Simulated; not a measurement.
# CdS (F-43m): least direct gap against volume

The cell of CdS (F-43m) is scaled evenly and the response computed anew at each volume, on one mesh.

Cell: a, b, c = 4.125, 4.125, 4.125 Å (primitive vectors), 2 atoms.

Method: PBE, independent particles, k-mesh 8×8×8 with interpolation inside its cells, Gaussian parameter 0.1 eV.

Launch of the response step: `dft run input.yaml --threads 4 --pin off --max-ram 8192MiB --backend cpu --events-out ev --progress --plain --runs-dir out`. The series took 2.7 min in all, on 4 threads of AMD EPYC (Zen 3), on a shared host.

```tsv
V/V₀	V (Å³, primitive cell)	least direct gap (eV)
0.94	46.64	1.2738
0.96	47.63	1.2309
0.98	48.62	1.1880
1.00	49.62	1.1451
1.02	50.61	1.1024
1.04	51.60	1.0600
1.06	52.59	?
```

For small changes the quantity should be close to linear in ln V.

Working, on the rows shown:

| x = ln(V/V₀) | y = least direct gap |
| --- | --- |
| -0.0618754 | 1.2738 |
| -0.040822 | 1.2309 |
| -0.0202027 | 1.188 |
| 0 | 1.1451 |
| 0.0198026 | 1.1024 |
| 0.0392207 | 1.06 |

Means: x̄ = -0.010646, ȳ = 1.1667. Σ(x − x̄)(y − ȳ) = -0.01514, Σ(x − x̄)² = 0.007154. Slope = -0.01514 / 0.007154 = -2.116; intercept = ȳ − slope · x̄ = 1.1442. The line misses the rows shown by at most 0.0013 eV.

Fill in the last column of the withheld row.

At x = 0.058269 the line gives y = 1.0209 eV. The run gave 1.0178 eV, so the extrapolation is off by 0.0031 eV, 1.2 % of the range in the table.

Between the rows on either side of x = 0 the slope is (1.1024 − 1.188) / (0.019803 − (-0.020203)) = -2.14. That is a volume deformation potential of -2.1 eV: the least direct gap on this mesh widens by 21 meV for each per cent of compression. PBE gaps are as a rule too small. Spin-orbit coupling is left out.

[Logs are printed without paths, hosts, clocks, repeated set-up lines and the standing remarks that a program may print on its own settings, such as how far it seeks lower states.]
